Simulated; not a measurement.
# Collinear magnetic orders of Cu3Ni

Does Cu3Ni prefer parallel or opposed moments?

Method: PBE; plane-wave spin-polarised DFT, collinear, default PAW files, self-consistent single point.

## (1) The structure

It takes space group Cmmm (No. 65, orthorhombic). The conventional cell has a = 2.632 Å, b = 4.121 Å, c = 8.246 Å, α = 90.00°, β = 90.00°, γ = 90.00°. Cu has 2 Ni at 2.42 Å and 8 Cu at 2.44 to 2.63 Å nearest. Nearest to Cu lie 10 Cu at 2.44 to 2.63 Å. Nearest to Ni lie 4 Cu at 2.42 Å and 6 Ni at 2.44 to 2.63 Å. Farther neighbours are not listed.

## (2) Run 1 (ferro +)

A self-consistent run from these starting moments shows which magnetic state they lead to.

All moments start parallel, the simplest order.

File input.yaml:

```yaml
crystal:
  lattice:
    - [1.3161551, -2.06036076, 0.0]
    - [1.3161551, 2.06036076, 0.0]
    - [0.0, 0.0, 8.24586025]
  atoms:
    - { symbol: Cu, position: [0.5, 0.5, 0.75330878] }
    - { symbol: Cu, position: [0.0, 0.0, 0.5] }
    - { symbol: Cu, position: [0.5, 0.5, 0.24669122] }
    - { symbol: Ni, position: [0.0, 0.0, 0.0], spin: 1.0 }
magnetization:
  spin_polarized: true
kpoints:
  mp_grid: { grid: [20, 20, 6] }
hamiltonian:
  xc: pbe
scf:
  occupations: { method: fermi_dirac, width: 0.05 }
  lower_state_search: "off"
checkpoint:
  write: ground.run
  compress: false
  write_wavefunctions: false
  write_every: 100000
```

Command:

```bash
> dft run input.yaml --threads 2 --pin off --max-ram 5120MiB --backend cpu --events-out ev --progress --plain --runs-dir out
```

Numbers of over 12 decimals in the logs are rounded to 6 here.

Output:

```text
Engine: dft, aarch64-unknown-linux-gnu
Pseudopotentials: kind: paw
Pseudopotential: Cu, paw, valence charge 19, recommended cutoff 420 eV (normal), Cu.paw
Pseudopotential: Ni, paw, valence charge 18, recommended cutoff 420 eV (normal), Ni.paw
Functional definition: PBE
  parameter kappa = 0.804
  parameter beta = 0.066725
  exchange = pbe_x(kappa = kappa, mu = beta*pi^2/3)
  correlation = pbe_c(beta = beta)
Crystal: 4 atoms, lattice volume = 44.721 Å³
Basis set: ecut = 420 eV, 881 PW (Γ)
Bands: 46, of which v1, the nominal top of the filled ones, is band 38 counted from 1 (37 counted from 0)
Symmetry: 8 space group operations
Space group: Cmmm (ITA 65), of the structure as read, at distance tolerance 3.5e-5 Å
Magnetic group: BNS 65.481 (UNI 579), of the structure as read, at distance tolerance 3.5e-5 Å
k-points: 444 of 2400
Non-local potential: Cu, projectors of the file, l = 0: 3, l = 1: 2, l = 2: 3, l = 3: 1
Non-local potential: Ni, projectors of the file, l = 0: 3, l = 1: 2, l = 2: 3, l = 3: 1
PAW form: soft (Blöchl's): semilocal exchange-correlation on the pseudo side does not see the compensation charge
PAW one-centre angular grid: Cu, 590 points (default); XC on 64 Gauss nodes
PAW one-centre angular grid: Ni, 590 points (default); XC on 64 Gauss nodes
Initial density: superposition of atomic densities (chi_scale 0.1, normalization cell)
Starting moments: Σ|m| = 1 μB on 1 of 4 sites
Initial wavefunctions: pseudopotential atomic-orbital guess
Functional: x = pbe(κ = 0.804, μ = 0.219515), c = pbe(β = 0.066725)
SCF iter   1: F=—  HF=-25723.189719 eV  |F-HF|=—  |Δ(HF+E_count)|=         —  Δρ=2.53e-1 (↑1.93e-1 ↓2.53e-1)  dr2=9.46e1  dr2_m=1.58e0  M=0.046 μB ∫|m|=0.111 μB  β_m=0.30  ethr=3.10e-3  ⟨swp⟩=5.5  Hψ=132114  notcnv=0  defer=298
preconditioner: auto → Kerker (q_TF=auto, 2.974 Å⁻¹)  [metal: Δε(μ)=0.000 eV  Ē_g=10.269 eV  σ=0.050 eV  W_gap=0.00  n_scr=18 (ndim 8)  ℏωp=36.4 eV  f_vac=0.000  D(μ)=3.71/eV (n_scr^D=52)]
spin=Collinear: Kerker preconditioning applied to the charge; magnetization (m = ρ↑ − ρ↓) channel mixes plain (no charge-response kernel on spin).
SCF iter   2: F=—  HF=-25717.407315 eV  |F-HF|=—  |Δ(HF+E_count)|=    5.78e0  Δρ=9.39e-2 (↑9.39e-2 ↓8.00e-2)  dr2=6.25e0  dr2_m=4.90e-2  M=0.460 μB ∫|m|=0.556 μB  β_m=0.30  ethr=3.10e-3  ⟨swp⟩=4.2  Hψ=102881  notcnv=0  defer=1895
SCF iter   3: F=—  HF=-25716.284663 eV  |F-HF|=—  |Δ(HF+E_count)|=    1.12e0  Δρ=1.00e-1 (↑4.68e-2 ↓1.00e-1)  dr2=1.76e1  dr2_m=5.51e-1  M=0.084 μB ∫|m|=0.159 μB  β_m=0.30  ethr=3.10e-3  ⟨swp⟩=3.0  Hψ=85430  notcnv=0  defer=1983
SCF iter   4: F=—  HF=-25715.502367 eV  |F-HF|=—  |Δ(HF+E_count)|=   7.82e-1  Δρ=5.36e-2 (↑2.79e-2 ↓5.36e-2)  dr2=7.06e0  dr2_m=2.24e-1  M=0.104 μB ∫|m|=0.189 μB  β_m=0.30  ethr=3.10e-3  ⟨swp⟩=2.0  Hψ=52868  notcnv=0  defer=2145
SCF iter   5: F=—  HF=-25715.573337 eV  |F-HF|=—  |Δ(HF+E_count)|=   7.10e-2  Δρ=9.88e-2 (↑8.32e-2 ↓9.88e-2)  dr2=1.68e1  dr2_m=3.73e-2  M=0.458 μB ∫|m|=0.507 μB  β_m=1.00  ethr=3.10e-3  ⟨swp⟩=3.1  Hψ=69724  notcnv=0  defer=2137
SCF iter   6: F=—  HF=-25715.063455 eV  |F-HF|=—  |Δ(HF+E_count)|=   5.10e-1  Δρ=3.87e-2 (↑3.87e-2 ↓3.04e-2)  dr2=1.86e0  dr2_m=2.92e-2  M=0.337 μB ∫|m|=0.422 μB  β_m=0.30  ethr=3.10e-3  ⟨swp⟩=2.1  Hψ=53143  notcnv=0  defer=1912
SCF iter   7: F=—  HF=-25715.037730 eV  |F-HF|=—  |Δ(HF+E_count)|=   2.57e-2  Δρ=1.73e-2 (↑1.72e-2 ↓1.73e-2)  dr2=1.80e-1  dr2_m=4.89e-2  M=0.264 μB ∫|m|=0.354 μB  β_m=0.30  ethr=2.48e-3  ⟨swp⟩=2.0  Hψ=50156  notcnv=0  defer=1937
SCF iter   8: F=—  HF=-25714.998538 eV  |F-HF|=—  |Δ(HF+E_count)|=   3.92e-2  Δρ=3.09e-2 (↑9.05e-3 ↓3.09e-2)  dr2=7.67e-1  dr2_m=7.13e-2  M=0.195 μB ∫|m|=0.274 μB  β_m=0.30  ethr=2.40e-4  ⟨swp⟩=2.6  Hψ=63577  notcnv=0  defer=2035
SCF iter   9: F=—  HF=-25715.009173 eV  |F-HF|=—  |Δ(HF+E_count)|=   1.06e-2  Δρ=4.04e-2 (↑2.10e-2 ↓4.04e-2)  dr2=1.75e0  dr2_m=6.71e-2  M=0.154 μB ∫|m|=0.225 μB  β_m=0.30  ethr=2.40e-4  ⟨swp⟩=2.0  Hψ=50677  notcnv=0  defer=2087
SCF iter  10: F=—  HF=-25715.011741 eV  |F-HF|=—  |Δ(HF+E_count)|=   2.57e-3  Δρ=2.48e-2 (↑1.30e-2 ↓2.48e-2)  dr2=6.51e-1  dr2_m=2.67e-2  M=0.169 μB ∫|m|=0.233 μB  β_m=0.30  ethr=2.40e-4  ⟨swp⟩=2.1  Hψ=44254  notcnv=0  defer=2087
[...]
spin-set hold released at iteration 12 (site moments contracting): the magnetisation degrees of freedom join the quasi-Newton model from the next iteration; the mixer history was flushed
[...]
SCF iter  19: F=—  HF=-25715.018399 eV  |F-HF|=—  |Δ(HF+E_count)|=   5.74e-5  Δρ=5.16e-4 (↑5.16e-4 ↓4.13e-4)  dr2=3.69e-4  dr2_m=8.21e-6  M=0.006 μB ∫|m|=0.008 μB  β_m=0.61  ethr=5.57e-8  ⟨swp⟩=2.0  Hψ=72422  notcnv=0  defer=2065  recentre
SCF iter  20: F=—  HF=-25715.018439 eV  |F-HF|=—  |Δ(HF+E_count)|=   3.93e-5  Δρ=7.13e-4 (↑6.73e-4 ↓7.13e-4)  dr2=9.55e-4  dr2_m=1.43e-6  M=-0.001 μB ∫|m|=0.002 μB  β_m=0.56  ethr=5.57e-8  ⟨swp⟩=2.0  Hψ=63133  notcnv=0  defer=2065
SCF iter  21: F=—  HF=-25715.018414 eV  |F-HF|=—  |Δ(HF+E_count)|=   2.46e-5  Δρ=3.57e-4 (↑2.91e-4 ↓3.57e-4)  dr2=2.58e-4  dr2_m=1.00e-6  M=-0.003 μB ∫|m|=0.004 μB  β_m=0.43  ethr=5.57e-8  ⟨swp⟩=2.0  Hψ=57183  notcnv=0  defer=2065
SCF iter  22: F=—  HF=-25715.018409 eV  |F-HF|=—  |Δ(HF+E_count)|=   4.67e-6  Δρ=2.15e-4 (↑2.01e-4 ↓2.15e-4)  dr2=4.53e-5  dr2_m=1.26e-6  M=0.004 μB ∫|m|=0.005 μB  β_m=0.34  ethr=5.57e-8  ⟨swp⟩=2.0  Hψ=71794  notcnv=0  defer=2065
SCF iter  23: F=—  HF=-25715.018403 eV  |F-HF|=—  |Δ(HF+E_count)|=   6.62e-6  Δρ=3.18e-5 (↑3.18e-5 ↓2.91e-5)  dr2=4.46e-6  dr2_m=1.13e-7  M=0.000 μB ∫|m|=0.000 μB  β_m=0.41  ethr=5.57e-8  ⟨swp⟩=2.0  Hψ=53903  notcnv=0  defer=2064
SCF iter  24: F=—  HF=-25715.018403 eV  |F-HF|=—  |Δ(HF+E_count)|=   1.12e-7  Δρ=2.08e-5 (↑1.50e-5 ↓2.08e-5)  dr2=1.93e-6  dr2_m=6.07e-8  M=-0.000 μB ∫|m|=0.001 μB  β_m=0.52  ethr=5.95e-9  ⟨swp⟩=1.0  Hψ=38839  notcnv=0  defer=2064
SCF iter  25: F=—  HF=-25715.018403 eV  |F-HF|=—  |Δ(HF+E_count)|=   9.00e-8  Δρ=1.29e-5 (↑1.14e-5 ↓1.29e-5)  dr2=4.07e-7  dr2_m=7.65e-9  M=-0.000 μB ∫|m|=0.000 μB  β_m=0.61  ethr=2.57e-9  ⟨swp⟩=1.0  Hψ=38809  notcnv=0  defer=2064
iter 26 did not close the SCF: its close was put off for a magnetic moment that had not settled (scf_convergence_deferred on its scf_iter line)
SCF iter  26: F=-25715.018402 eV  HF=-25715.018403 eV  |F-HF|=8.86e-8  |Δ(HF+E_count)|=   3.57e-9  Δρ=6.42e-6 (↑6.42e-6 ↓5.81e-6)  dr2=9.45e-8  dr2_m=4.52e-10  M=0.000 μB ∫|m|=0.000 μB  β_m=0.70  ethr=1.33e-10  ⟨swp⟩=2.0  Hψ=101700  notcnv=0
SCF iter  27: F=-25715.018403 eV  HF=-25715.018403 eV  |F-HF|=2.81e-9  |Δ(HF+E_count)|=   2.70e-9  Δρ=1.28e-6 (↑1.28e-6 ↓1.14e-6)  dr2=2.84e-9  dr2_m=4.18e-11  M=0.000 μB ∫|m|=0.000 μB  ethr=1.26e-10  ⟨swp⟩=1.1  Hψ=83229  notcnv=0
WARN: the starting moments were not kept: the SCF closed with an absolute magnetisation of 2.9e-5 μB, where they sum to 1 μB in size (1 site). That is at most 0.1 of that sum. Measured as dr2_m measures the in/out step, that magnetisation stands 1.7e-9 eV from none, at or under the dr2_threshold of 1.0e-7 eV: it is no larger than a step whose dr2_m would equal this threshold. The system may hold no moment; this SCF s [...]
SCF 1 converged in 27 iterations: F = -25715.018403 eV  dr2 = 2.84e-9
  greatest PAW one-centre occupation: 1.001 electrons in one spin orbital (limit 2), on the Ni atom at site 3 (counted from 0), in its partial waves of l = 1
SCF converged after 27 iterations
Magnetization: 0.0000 μB (37.5000 up, 37.5000 down)
Absolute magnetization: 0.0000 μB (∫|ρ↑−ρ↓|, with the PAW one-centre terms)
Spin contamination: 0.0000 ħ² per cell (⟨S²⟩ above its minimum at these occupations)
Per-site moments (μB) at R_I (Å): [(-4.967160515070081e-8, 0.999422), (-2.891889294714835e-7, 1.008506), (-4.9671605181226523e-8, 0.999422), (2.3103634660305398e-5, 0.999422)]
Free energy (F): -25715.018403 eV
Harris-Foulkes:  -25715.018403 eV  (|F-HF|=2.81e-9)
Internal energy: -25715.001742 eV  (E = F + TS)
E sigma→0 (E₀):  -25715.010072 eV
Entropy (-TS):   -0.016660 eV (-4.165 meV/atom)
Fermi energy:    17.757185 eV
--- Per-component energies (eV) ---
  E_band       = -1309.364150
  E_kinetic    = 1184.931905
  E_local      = -15348.337232  (includes V_loc(G=0)·N_el)
  E_nonlocal   = 1805.457023
  E_hartree    = 6693.343679
  E_xc         = -354.723546
  E_vxc        = -457.779119  (∫ρ·V_xc dr)
  E_paw        = -6618.174477  (= ΣΔE_a)
  E_vpaw       = -1880.330025  (= ΣTr[D̂ρ^β])
  E_aug_tail   = 0.001604  (compensation charges beyond the density's cutoff)
  E_ewald      = -13077.500698
  E_smearing   = -0.016660  (= −TS)
  E_closure    = 0.000000  (closes the sum)
  Σ components = -25715.018403   (vs F -25715.018403, Δ=0.00e0)
```

The job ended after 1.9 min (2 threads of Arm Neoverse V1, shared host; peak memory 1.3 GiB).

In the SCF lines HF is the Harris–Foulkes energy and dr2 the Hartree energy of the density residual, in eV; the loop may stop once dr2 is under the threshold and the program's other checks hold. Hψ counts applications of the Hamiltonian.

The site moment vanishes on all atoms.

The run ends non-magnetic by the rule used here (no moment over 0.15 μB; the largest is 0.000).

## (3) Start 2: antiferro q=(0,1/2,0) +−

Wavevectors q are in fractions of the reciprocal vectors of the first cell as typed.

Opposed moments come next; the k mesh has the same density, so that energies compare.

This order needs a doubled cell of 8 atoms.

input.yaml, the sections that differ from step 2:

```yaml
crystal:
  lattice:
    - [1.3161551, -2.06036076, 0.0]
    - [2.6323102, 4.12072152, 0.0]
    - [0.0, 0.0, 8.24586025]
  atoms:
    - { symbol: Cu, position: [0.5, 0.25, 0.75330878] }
    - { symbol: Cu, position: [0.5, 0.75, 0.75330878] }
    - { symbol: Cu, position: [0.0, 0.0, 0.5] }
    - { symbol: Cu, position: [0.0, 0.5, 0.5] }
    - { symbol: Cu, position: [0.5, 0.25, 0.24669122] }
    - { symbol: Cu, position: [0.5, 0.75, 0.24669122] }
    - { symbol: Ni, position: [0.0, 0.0, 0.0], spin: 1.0 }
    - { symbol: Ni, position: [0.0, 0.5, 0.0], spin: -1.0 }
kpoints:
  mp_grid: { grid: [20, 10, 6] }
output:
  write_density: true
  write_potential: true
  elf: true
  volumetric_format: npy
# magnetization, hamiltonian, scf, checkpoint: as in step 2
```

Output:

```text
[...]
Crystal: 8 atoms, lattice volume = 89.443 Å³
Basis set: ecut = 420 eV, 1739 PW (Γ)
Bands: 92, of which v1, the nominal top of the filled ones, is band 75 counted from 1 (74 counted from 0)
Symmetry: 4 space group operations
[...]
k-points: 408 of 1200
[...]
Starting moments: Σ|m| = 2 μB on 2 of 8 sites
Starting magnetic order: antiferromagnet; a translation exchanges its spin sublattices: spin-degenerate at every k-point
[...]
SCF iter   1: F=—  HF=-51446.392587 eV  |F-HF|=—  |Δ(HF+E_count)|=         —  Δρ=2.25e-1 (↑2.25e-1 ↓2.25e-1)  dr2=1.89e2  dr2_m=3.09e0  M=0.000 μB ∫|m|=0.202 μB  β_m=0.30  ethr=3.10e-3  ⟨swp⟩=4.8  Hψ=115705  notcnv=0  defer=937
[...]
SCF iter  25: F=-51430.036805 eV  HF=-51430.036805 eV  |F-HF|=1.52e-9  |Δ(HF+E_count)|=  1.46e-10  Δρ=8.42e-7 (↑8.42e-7 ↓8.42e-7)  dr2=1.21e-9  dr2_m=4.15e-11  M=0.000 μB ∫|m|=0.000 μB  ethr=2.16e-11  ⟨swp⟩=1.0  Hψ=73100  notcnv=0
[...]
SCF 1 converged in 25 iterations: F = -51430.036805 eV  dr2 = 1.21e-9
[...]
SCF converged after 25 iterations
Magnetization: 0.0000 μB (75.0000 up, 75.0000 down)
Absolute magnetization: 0.0000 μB (∫|ρ↑−ρ↓|, with the PAW one-centre terms)
[...]
Per-site moments (μB) at R_I (Å): [(1.822166381558941e-17, 0.999422), (-1.8221673486493995e-17, 0.999422), (3.006396951500088e-8, 1.008506), (-3.006396951500088e-8, 1.008506), (3.5099844315773485e-17, 0.999422), (-3.509984658001885e-17, 0.999422), (-1.0171392359872998e-7, 0.999422), (1.0171392359872998e-7, 0.999422)]
Free energy (F): -51430.036805 eV
[...]
Internal energy: -51430.003484 eV  (E = F + TS)
E sigma→0 (E₀):  -51430.020145 eV
Entropy (-TS):   -0.033321 eV (-4.165 meV/atom)
Fermi energy:    17.757178 eV
[...]
--- Band table (eV; the first three rows and the last of 816) ---
  k-point 0 ↑: bands = [... 71 lower, 16.9626, 17.2126, 17.4084, 17.4434, 17.5217, 17.6716, 17.7534, 18.7284, ... 13 higher]
  k-point 1 ↑: bands = [... 71 lower, 16.6938, 17.1918, 17.4083, 17.4350, 17.7069, 17.8099, 17.8200, 18.7066, ... 13 higher]
  k-point 2 ↑: bands = [... 71 lower, 16.6738, 17.1767, 17.4083, 17.4177, 17.7342, 18.0544, 18.0821, 18.6488, ... 13 higher]
  k-point 407 ↓: bands = [... 71 lower, 17.1677, 18.2244, 18.2244, 18.9672, 18.9672, 21.5811, 21.5811, 21.8114, ... 13 higher]
```

Elapsed: 4.2 min, on 2 threads; peak memory 3.2 GiB.

The site moment vanishes on all atoms.

The run ends non-magnetic by the rule used here (no moment over 0.15 μB; the largest is 0.000).

## (4) What came out

```
lowest state found        : non-magnetic
starts that kept a moment : 0 of 2
```

What this shows: None of the 2 starts keeps a moment, so these runs find no magnetism at this level; orders in larger cells may still exist. The runs' energies spread over under 0.001 meV an atom.

What this leaves open: Only free energies at a smearing of 0.05 eV are compared; with states at the Fermi level the differences shift at zero width. Only 1 distinct end states were reached, which is no proof of the ground state: further patterns and wavevectors are not in the ranking. The cell is a computed entry of a database, at its computed volume; whether it is the phase that this substance takes at low temperature was not checked, so the results belong to this structure alone. The program's own search for lower states was off in the run that this rests on.

[Logs and program files are shortened in this print: banners, set-up blocks, solver, clock and traceback lines can be left out without a mark of their own.]

[Logs are printed without paths, hosts, clocks, repeated set-up lines and the standing remarks that a program may print on its own settings, such as how far it seeks lower states.]

[Hosts, paths, dates, database ids (printed as entryN), source tags and the programs' standing remarks are cut or masked in the printed files.]

[Where a cell is said to come from a database of computed structures, the database is the Materials Project.]
